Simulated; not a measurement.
```cif
data_znse
_symmetry_space_group_name_H-M 'F-43m'
_symmetry_Int_Tables_number 216
_cell_length_a 5.7326
_cell_length_b 5.7326
_cell_length_c 5.7326
_cell_angle_alpha 90.000
_cell_angle_beta 90.000
_cell_angle_gamma 90.000
_cell_volume 188.39
loop_
_atom_site_label
_atom_site_type_symbol
_atom_site_symmetry_multiplicity
_atom_site_Wyckoff_symbol
_atom_site_fract_x
_atom_site_fract_y
_atom_site_fract_z
_atom_site_occupancy
Zn1 Zn 4 a 0.00000 0.00000 0.00000 1
Se1 Se 4 d 0.25000 0.25000 0.75000 1
_calc_subject 'ZnSe (Stilleite, F-43m): from the cell to its phonons'
_calc_method 'DFT PBE, scalar-relativistic, plane waves, PAW'
_calc_program 'unnamed code'
_calc_settings_of_one_run 'cutoff 420 eV, 8×8×8 k-mesh, fixed occupations'
_calc_cost '3 runs, 8.2 s in all on 4 threads of Arm Neoverse V2, shared host (the runs of this entry)'
_calc_notes 'These are harmonic frequencies at zero temperature: anharmonic shifts, linewidths and thermal expansion are left out.'
_calc_space_group_after_relaxation_within_0p01_a 'F-43m'
_calc_volume_per_atom '23.5 Å³'
_calc_gap_on_the_k_mesh '1.15 eV'
_calc_highest_optical_mode_at_the_zone_centre_no_lo_to_term '195 cm⁻¹'
_calc_lowest_optical_zone_centre_mode '195 cm⁻¹'
_calc_imaginary_modes_at_gamma_the_only_wavevector_solved 'none'
```

[Logs are printed without paths, hosts, clocks, repeated set-up lines and the standing remarks that a program may print on its own settings, such as how far it seeks lower states.]

[Hosts, paths, dates, database ids (printed as entryN), source tags and the programs' standing remarks are cut or masked in the printed files.]
